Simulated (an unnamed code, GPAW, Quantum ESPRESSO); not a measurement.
# Bilayer T-SnS2: surface electronic structure, part 2 of 9

Aim: the bands that angle-resolved photoemission would see on bilayer T-SnS2, and the vacuum level.

unnamed code, Quantum ESPRESSO 7.5 and GPAW 26.7.0; DFT, PBEsol, plane-wave PAW, default files, scalar-relativistic (the session's first sound run).

So far, gap on the k-mesh (eV): step 3 (relaxation) 1.36.

### Step 4. Bands by layer

The main run: bands along the zone's path, each state's share in the top and middle regions, the DOS and the planar potential.

input.yaml

```yaml
crystal:
  lattice:
    - [3.6233817322, 0.0, 0.0]
    - [-1.8116908661, 3.1379406277, 0.0]
    - [0.0, 0.0, 24.0915385915]
  atoms:
    - { symbol: S, position: [0.3333333333, 0.6666666667, 0.6779640231] }
    - { symbol: Sn, position: [0.6666666667, 0.3333333333, 0.616725899] }
    - { symbol: S, position: [0.0, 0.0, 0.5554024291] }
    - { symbol: S, position: [0.6666666667, 0.3333333333, 0.4445942316] }
    - { symbol: Sn, position: [0.3333333333, 0.6666666667, 0.3833274173] }
    - { symbol: S, position: [0.0, 0.0, 0.322000449] }
kpoints:
  mp_grid: { grid: [12, 12, 1] }
scf:
  occupations: { method: fermi_dirac, width: 0.02 }
  n_extra_bands: 9
hamiltonian:
  xc: pbesol
  pseudopotentials: { kind: paw }
output:
  forces: true
  write_potential: true
  volumetric_format: []
  efg: { contact_densities: true }
  dos:
    projected: true
    de: 0.05
    e_range: [-30, 12]
    method: { smearing: { sigma: 0.12, scheme: gaussian } }
  eigenstates:
    kpoints:
      - [0.33333333, 0.33333333, 0.0]
      - [0.31666667, 0.31666667, 0.0]
      - [0.3, 0.3, 0.0]
      - [0.28333333, 0.28333333, 0.0]
      - [0.26666667, 0.26666667, 0.0]
      - [0.25, 0.25, 0.0]
      # [... 40 more points ...]
      - [0.36666667, 0.26666667, 0.0]
      - [0.35, 0.3, 0.0]
    e_range: [-8.0, 6.0]
    unfold:
      supercell_matrix: [[1, 0, 0], [0, 1, 0], [0, 0, 1]]
      layers:
        axis: 3
        edges: [0.155967, 0.413954, 0.414054, 0.585963, 0.586063, 0.843997]
```

Run with:

```
$ dft run input.yaml --threads 4 --pin off --max-ram 12288MiB --backend cpu --events-out ev --progress --plain --runs-dir out
```

Numbers of over 12 decimals in the logs are rounded to 6 here.

Output:

```text
[...]
Sn: output.efg is read without spin–orbit coupling, which moves field gradients at and beside such atoms by some per cent and up to a factor of two; PAW files take it under magnetization.noncollinear and magnetization.spin_orbit
[...]
Crystal: 6 atoms, lattice volume = 273.920 Å³
Basis set: ecut = 420 eV, 5301 PW (Γ), exchange–correlation on 50×50×324 points (8 copies of the dense FFT grid, shifted against one another)
Bands: 35, of which v1, the nominal top of the filled ones, is band 26 counted from 1 (25 counted from 0)
Symmetry: 6 space group operations
[...]
k-points: 19 of 144 (time reversal used)
[...]
SCF iter   1: F=—  HF=-15441.622750 eV  |F-HF|=—  |Δ(HF+E_count)|=         —  Δρ=3.68e-3  dr2=7.19e-2  ethr=1.77e-3  ⟨swp⟩=10.5  Hψ=3956  notcnv=0
[...]
SCF iter   9: F=-15441.603109 eV  HF=-15441.603109 eV  |F-HF|=4.42e-8  |Δ(HF+E_count)|=   7.17e-8  Δρ=2.84e-6  dr2=5.71e-8  ethr=1.92e-10  ⟨swp⟩=19.1  Hψ=6060  notcnv=0
SCF 1 converged in 9 iterations: F = -15441.603109 eV  dr2 = 5.71e-8
[...]
NSCF: frozen V_eff on 48 k-points
SCF converged after 9 iterations
Free energy (F): -15441.603109 eV
[...]
Internal energy: -15441.603109 eV  (E = F + TS)
E sigma→0 (E₀):  -15441.603109 eV
Fermi energy:    0.500818 eV
[...]
--- Forces (eV/Å), atoms counted from 1 ---
  atom   1  S      0.00000000    -0.00000000     0.06867995
  atom   2  Sn     0.00000000    -0.00000000     0.07580054
  atom   3  S      0.00000000     0.00000000     0.00718035
  atom   4  S      0.00000000     0.00000000    -0.01142891
  atom   5  Sn    -0.00000000     0.00000000    -0.07054074
  atom   6  S      0.00000000    -0.00000000    -0.06972292
  max |Σ_I F_I| component: 3.17e-5 eV/Å
--- PAW observables at the nuclei: V_zz in 10²¹ V/m², potentials from the cell's mean, atoms counted from 1 ---
  atom   1  S  V_zz =    -4.449674   η = 0.0000   by run symmetry: allowed
            electrostatic potential = -1626.605086 V   contact ρ = 19704.517673 e/Å³
  atom   2  Sn V_zz =    +0.516376   η = 0.0000   by run symmetry: allowed
            electrostatic potential = -8162.092465 V   contact ρ = 1234523.097658 e/Å³
  atom   3  S  V_zz =    -4.318208   η = 0.0000   by run symmetry: allowed
            electrostatic potential = -1626.552738 V   contact ρ = 19705.036986 e/Å³
  atom   4  S  V_zz =    -3.891191   η = 0.0000   by run symmetry: allowed
            electrostatic potential = -1626.592284 V   contact ρ = 19705.077833 e/Å³
  atom   5  Sn V_zz =    +0.522228   η = 0.0000   by run symmetry: allowed
            electrostatic potential = -8162.129671 V   contact ρ = 1234523.136520 e/Å³
  atom   6  S  V_zz =    -4.170653   η = 0.0000   by run symmetry: allowed
            electrostatic potential = -1626.627688 V   contact ρ = 19704.552621 e/Å³
--- Band table (eV; the first three rows and the last of 19) ---
  k-point 0: bands = [... 22 lower, -0.4207, -0.4207, -0.3067, -0.3067, 2.0616, 2.8296, 3.4484, 3.5700, ... 5 higher]
  k-point 1: bands = [... 22 lower, -0.6339, -0.4152, -0.3687, -0.2304, 2.4534, 2.9273, 3.8648, 3.9910, ... 5 higher]
  k-point 2: bands = [... 22 lower, -1.2465, -0.3839, -0.3618, -0.1969, 2.7055, 2.8355, 4.3673, 4.5376, ... 5 higher]
  k-point 18: bands = [... 22 lower, -1.4090, -1.0684, -1.0497, -0.6315, 2.3745, 2.4708, 5.4039, 5.6919, ... 5 higher]
```

Wall time 11 s (4 threads of Intel Xeon Platinum 8488C (Sapphire Rapids), shared host); peak memory 0.81 GiB.

This step gave:

* free energy: -15441.6031 eV
* Fermi energy: 0.5008 eV
* gap on the k-mesh: 1.363 eV
* zero of energy: valence-band maximum
* share of occupied states in no projected shell: 0.0058 of the occupied states in the window
* ionisation potential, upper face: 6.656 eV
* upper vacuum level less the lowest empty level (Kohn–Sham affinity): 5.293 eV
* ionisation potential, lower face: 6.656 eV

A(k,E), total over k along the path and E. Zero: valence-band maximum.

Values in eV⁻¹, 12 rows by 16 columns, each cell a mean:
```
2.4 2.1 2.2 3.4 3.2 3.1 3.3 3.2 3.2 2.0 1.3 1.7 1.9 2.5 2.7 2.4
0.1 0.2 0.2 0.2 1.3 1.9 0.7 1.3 1.8 1.5 1.6 1.7 1.7 1.1 0.1 0.1
0.2 0.2 0.5 0.9 1.4 1.4 2.3 1.7 1.2 0.3 0.1 0.1 0.1 0.1 0.1 0.2
1.6 1.5 1.3 0.9 0.4 0.7 1.0 0.9 0.7 1.5 1.4 0.6 0.3 1.1 1.6 1.6
0.1 0.1 0.1 0.1 0.1 0.1 0.2 0.2 0.1 0.1 0.4 1.2 1.5 0.7 0.1 0.1
0.6 0.9 1.1 1.1 1.6 3.0 4.1 3.3 2.5 2.3 2.1 1.5 1.3 1.0 0.7 0.6
2.8 2.2 2.1 3.4 3.7 4.2 3.9 4.5 4.0 1.9 1.6 2.1 2.3 2.6 2.7 2.8
0.3 1.2 2.1 1.4 2.7 1.5 0.7 0.9 2.0 2.8 3.1 3.0 3.1 2.1 0.9 0.3
2.6 2.6 2.1 2.7 0.8 0.1 0.1 0.1 0.3 1.5 0.8 0.6 0.5 1.5 2.6 2.7
2.5 1.9 1.5 0.3 0.2 0.5 0.7 0.6 0.3 0.2 1.3 1.6 1.5 1.6 1.8 2.5
0.1 0.1 0.2 1.4 1.6 1.2 1.0 1.1 1.5 1.6 0.7 0.2 0.3 0.2 0.1 0.1
0.5 1.4 1.5 0.3 0.1 0.1 0.1 0.1 0.1 0.1 1.1 1.6 1.4 1.3 1.0 0.5
```
Columns: k along the path (Å⁻¹) from 0 to 2.74; rows upwards: E (eV) from -7.00 to 6.15.

A(k,E), top over k along the path and E. Zero: valence-band maximum.

Ten even steps from '_' (0.01 eV⁻¹) to '@' (2.14 eV⁻¹), each cell a mean:
```
++==--::::--++======--......::++%%**------==----====++++++++
::::::::--====**++==**%%@@%%##++........________..----::::..
________________::==..______..--==----------------..________
____________________--::..::--..____________________________
____________________..::--::..______________________________
::::::::--------------::::::------::__________________..::::
..........____________::::::______..--::..________..----....
______________________________________..------::--::________
____________________________________________....____________
____________________________________________________________
__....::::::::::--==**@@@@%%**++++++====----::::::::::....__
++==--::::::--++**++++%%##%%##==....::----==++++++++======++
::::::::--==++==--++##::::::++##%%++::..__________..::::::::
______..----..__==++..______..--::==**++==--::::::..________
____::--....::++==______________::....::--++++****++==::____
----::::--==++--__________________::::____________::--------
##**++------..______________________::--..__________..--++##
::::--::..____________________________..----::..::::------::
________________::::::::::::::::::..________..::::..________
____________----::::::::::::::::::----______________________
________::--..________________________----__________________
....--==..______________________________..====--------::....
```
Columns: k along the path (Å⁻¹) from 0 to 2.74; rows upwards: E (eV) from -7.00 to 6.15.

A(k,E), middle over k along the path and E. Zero: valence-band maximum.

Ten even steps from '_' (0.02 eV⁻¹) to '@' (2.77 eV⁻¹), each cell a mean:
```
----::::..::----::::..______..::==--::::::--------====------
..........::--====----++++++==--......____________::::......
________________::--..________::--::::------------..________
____________________::::..::--..____________________________
______________________..--::________________________________
::::::::::----------::......::----::__________________....::
..........____________......______..::::..________..--::::..
______________________________________..::--::::::::________
____________________________________________....____________
____________________________________________________________
......::::::::::==**%%@@@@@@##********++==--------::::......
++====--::--==****++++@@@@@@%%++......::--==++++++++======++
::::::::----++==::==**::::::++**##==..____________..::::::::
______..----..__--++::______..--::==++++==--::::..__________
____::--......--==..____________--....::--==++++**==--::____
----::::::::==--__________________::..____________::--------
**++==----==::______________________::::..____________--++**
::::--::::____________________________..----::::::::------::
________________..................__________..::....________
____________::::..................::::______________________
________::::__________________________::::__________________
__..::::..______________________________..::::::::::::..____
```
Columns: k along the path (Å⁻¹) from 0 to 2.74; rows upwards: E (eV) from -7.00 to 6.15.

Peaks of A(k,E) at the labelled points: for each region the eleven nearest the zero at most, each over 6 % of that point's highest, and the highest may be left out; weight and spread sum the levels within three half widths or 0.3 eV, so near peaks share levels. Peaks of the spectral function, the first 40 of 86 rows:

```csv
point,weight on,E (eV),A (1/eV),weight near the peak,rms spread of levels (eV)
K,total,-3.92,7.794,4,0.152
K,total,-3.64,4.902,5,0.244
K,total,-3.36,7.024,3,0.13
K,total,-1.2,3.754,1,0
K,total,-0.86,6.75,2,0.009
K,total,-0.44,3.589,1,0
K,total,2.62,5.195,2,0.048
K,total,5.6,3.779,2,0.144
K,total,5.92,5.83,2,0.04
K,top,-3.9,2.278,1.339,0.164
K,top,-3.64,1.803,1.461,0.227
K,top,-3.36,1.847,0.919,0.138
K,top,-1.2,1.122,0.295,0
K,top,-0.86,2.302,0.692,0.004
K,top,-0.44,0.856,0.224,0
K,top,2.66,1.955,0.625,0.016
K,top,5.6,1.648,1.02,0.143
K,top,5.9,2.032,1.051,0.145
K,middle,-3.9,3.085,1.514,0.143
K,middle,-3.64,1.644,1.888,0.248
K,middle,-3.36,2.747,1.09,0.123
K,middle,-1.2,1.413,0.371,0
K,middle,-0.86,2.701,0.802,0.009
K,middle,-0.44,1.506,0.423,0
K,middle,2.62,1.94,0.747,0.048
K,middle,5.6,1.118,0.653,0.143
K,middle,5.92,1.831,0.623,0.04
Γ,total,-5.54,3.243,1,0
Γ,total,-4.76,3.257,1,0
Γ,total,-1.58,3.399,1,0
Γ,total,-0.54,11,5,0.096
Γ,total,-0.2,11.1,5,0.104
Γ,total,2.26,3.327,1,0
Γ,total,3.02,3.401,1,0
Γ,total,3.68,4.811,2,0.061
Γ,total,5.36,10,4,0.053
Γ,top,-5.54,1.031,0.317,0
Γ,top,-4.76,1.14,0.351,0
Γ,top,-1.58,1.054,0.312,0
Γ,top,-0.52,2.957,2.282,0.176
```

The DOS has structure finer than the step of the table below, so its rows give means over 1 eV, whole bins alone (the curve runs from -22.7 to 5.87 eV). Peaks (eV: height): total -20.7: 72.7, -11.1: 9.23; S 3p -2.4: 4.00, -0.9: 7.28, -0.3: 8.24, 2.6: 2.43; S 3s -11.1: 7.95; Sn 5p -11.8: 1.02, -4.3: 1.15, -2.4: 1.10, 5.1: 2.39; Sn 5s -13.5: 0.373, -6.9: 1.80, -5.8: 0.726, 2.6: 1.48.

DOS against E, zero at the valence-band maximum; means over each step; values in states/eV/cell:

```csv
E (eV),total,S 3p,S 3s,Sn 5p,Sn 5s,Sn 4d
-22,0,0,0,0,0,0
-21,19.7,0.0611,0.0468,0.00796,0.00117,19.6
-20,0.299,3.7e-4,5.4e-5,7.5e-5,9.7e-6,0.298
-19,0,0,0,0,0,0
-18,0,0,0,0,0,0
-17,0,0,0,0,0,0
-16,0,0,0,0,0,0
-15,0,0,0,0,0,0
-14,0.338,0.0158,0.194,0.0211,0.106,2.5e-4
-13,1.38,0.0712,0.789,0.229,0.284,0.00152
-12,2.87,0.0650,2.00,0.652,0.132,0.00957
-11,3.42,0.0349,2.89,0.368,0.0744,0.0408
-10,0,0,0,0,0,0
-9,0,0,0,0,0,0
-8,0,2.2e-5,0,0,3.5e-5,0
-7,1.79,0.683,0.160,0.00613,0.923,0.00278
-6,1.54,0.583,0.324,0.00878,0.610,0.00152
-5,1.14,0.550,0.230,0.153,0.192,9.5e-4
-4,2.79,1.79,0.142,0.805,0.0106,0.00519
-3,3.55,2.51,0.141,0.807,0.0407,0.00601
-2,3.89,3.00,0.127,0.674,0.0311,0.00619
-1,5.47,5.04,0.0591,0.254,0.0275,0.0223
0,3.83,3.68,0.0281,0.0464,0.00903,0.0183
1,0.0890,0.0475,0.00141,0.00121,0.0319,8.9e-5
2,1.85,1.01,0.0223,0.0549,0.646,0.00116
3,2.06,1.13,0.0337,0.0777,0.731,8.0e-4
4,0.292,0.0294,0.0549,0.169,7.7e-4,0
5,3.27,0.641,0.325,1.81,0.0178,2.8e-4
```

Simulated valence spectra by photon energy, shown to 13 eV, since a deeper line would dwarf them at some energies; the 100 % can be that line's tail at the edge; this run's widths, added to any smearing of the DOS itself: Gaussian 0.6 eV, Lorentzian 0.1 eV plus 0.03 an eV of depth. Table of intensity by binding energy, zero at the valence-band maximum; values in % of the maximum within 13 eV:

```csv
binding energy (eV),21.2 eV,40.8 eV,250 eV,1486.7 eV,9251.7 eV
-1.0,1.66,2.07,1.88,1.40,0.574
-0.5,7.73,7.19,7.96,4.20,1.23
0.0,56.2,48.1,56.4,26.2,6.34
0.5,99.6,85.5,99.6,46.8,12.5
1.0,82.2,73.1,82.0,39.7,12.9
1.5,53.9,49.0,53.1,28.3,12.3
2.0,53.7,50.1,51.9,31.5,17.8
2.5,59.9,56.3,57.2,36.7,22.8
3.0,44.9,43.0,42.7,29.2,19.5
3.5,35.2,35.1,33.6,24.5,17.3
4.0,33.9,34.0,32.0,24.6,18.0
4.5,27.4,29.8,27.1,22.5,18.9
5.0,11.6,18.8,16.4,17.3,20.6
5.5,9.85,21.7,19.0,22.9,32.9
6.0,9.34,21.0,18.7,23.9,38.5
6.5,10.9,22.4,21.0,27.6,49.2
7.0,10.7,20.8,19.9,26.4,49.3
7.5,3.54,8.24,7.09,9.82,16.5
8.0,0.978,4.16,2.75,4.32,4.95
8.5,0.527,3.91,2.26,3.86,3.49
9.0,0.362,4.47,2.47,4.36,3.63
9.5,0.274,5.87,3.24,5.74,4.81
10.0,0.219,9.62,5.52,9.53,8.49
10.5,-,26.4,16.0,26.6,25.6
11.0,-,80.7,49.8,81.2,80.7
11.5,-,95.2,58.3,95.2,95.8
12.0,-,65.8,40.2,66.8,69.4
12.5,-,42.5,26.1,44.2,48.4
```

Maxima picked by a test of local sharpness, so broad peaks and shoulders can be missing; peaks within 0.45 eV of a curve's cut are left out. Valence peaks, by row:

```csv
photon energy (eV),binding energy (eV),height (% of the maximum within 13 eV),main shell,its share (%)
21.2,6.752,11.98,S 3p,98.15
21.2,5.602,9.985,S 3p,96.48
21.2,4.102,34.18,S 3p,79.17
21.2,2.402,60.9,S 3p,86.46
21.2,0.5023,100,S 3p,98.49
40.8,20.75,1385,Sn 4d,99.88
40.8,11.3,100,S 3s,87.45
40.8,6.752,23.59,S 3p,40.02
40.8,5.652,22.4,S 3s,45.34
40.8,4.152,34.51,S 3p,62.13
40.8,2.402,57.17,S 3p,74.5
40.8,0.5023,85.79,S 3p,91.82
250,20.75,456.1,Sn 4d,99.7
250,11.3,61.45,S 3s,91.89
250,6.752,22.54,S 3p,51.48
250,5.702,19.71,S 3p,48.07
250,4.102,32.23,S 3p,82.73
250,2.352,58.27,S 3p,89.37
250,0.5023,100,S 3p,97.06
1487,20.75,1234,Sn 4d,99.89
1487,11.3,100,S 3s,86.74
1487,6.752,29.74,Sn 5s,56.61
1487,5.752,24.31,S 3s,40.21
1487,4.202,25.13,S 3p,42.83
1487,2.402,37.11,S 3p,56.93
1487,0.5023,47.03,S 3p,84.48
9252,20.75,294.3,Sn 4d,99.57
9252,11.3,100,S 3s,86.72
9252,6.802,54.97,Sn 5s,85.96
9252,4.302,19.19,Sn 5p,52.52
9252,2.452,22.87,Sn 5p,52.53
9252,0.8023,13.02,S 3p,44.85
```

The planar mean, electrostatic potential oscillates, so the rows of the table below give means over windows of 1 Å about each position, cut where the curve ends. Its maxima inside the range that stand out by 2 % of the span (Å: eV): 9.2: -0.920, 12.0: 5.49, 14.9: -0.946. Its minima: 8.0: -5.05, 10.4: -5.10, 13.7: -5.13, 16.1: -5.10.

From the valence-band maximum. Planar mean, electrostatic potential against z; means over each step:

```csv
z (Å),"planar mean, electrostatic potential (eV)"
0,6.66
1,6.66
2,6.66
3,6.66
4,6.66
5,6.66
6,6.42
7,2.07
8,-4.62
9,-2.37
10,-4.25
11,-2.25
12,4.81
13,-1.53
14,-4.50
15,-2.24
16,-4.75
17,1.21
18,6.31
19,6.63
20,6.65
21,6.65
22,6.65
23,6.65
```

The intensity has structure finer than the step of the table below, so its rows give means over 2 eV, whole bins alone (the curve runs from -22.7 to 1.47 eV). Peaks (eV: height): S K-beta -0.5: 99.9; S K-beta, E along x -0.5: 88.1; S K-beta, E along y -0.5: 88.1; S K-beta, E along z -0.5: 123; S L2,3 -11.2: 99.3.

Shapes are the site's partial DOS without matrix elements, which overweights lines from ligand s bands. Intensity against emission energy less the core level's binding energy, zero at the valence-band maximum; means over each step; values in % of the unpolarised maximum:

```csv
emission energy less the core level's binding energy (eV),S K-beta,"S K-beta, E along x","S K-beta, E along y","S K-beta, E along z","S L2,3"
-20,0.436,0.433,0.433,0.442,0.526
-18,0.210,0.204,0.204,0.222,0.318
-16,0.277,0.259,0.259,0.315,0.747
-14,0.791,0.598,0.598,1.18,8.89
-12,1.43,1.21,1.21,1.86,54.7
-10,1.07,1.09,1.09,1.04,12.9
-8,4.12,5.09,5.09,2.17,1.62
-6,13.1,13.3,13.3,12.7,7.75
-4,31.3,33.3,33.3,27.3,4.29
-2,60.8,59.3,59.3,64.0,3.30
0,57.7,51.1,51.1,70.9,0.883
```

(Part 2 of 9 ends here.)

[Logs are printed without paths, hosts, clocks, repeated set-up lines and the standing remarks that a program may print on its own settings, such as how far it seeks lower states.]

[Hosts, paths, dates, database ids (printed as entryN), source tags and the programs' standing remarks are cut or masked in the printed files.]

[Maps of the electrostatic potential energy from the unnamed code leave out the sawtooth potential of an applied field or a dipole correction, so their vacuum need not be flat; work functions include it.]
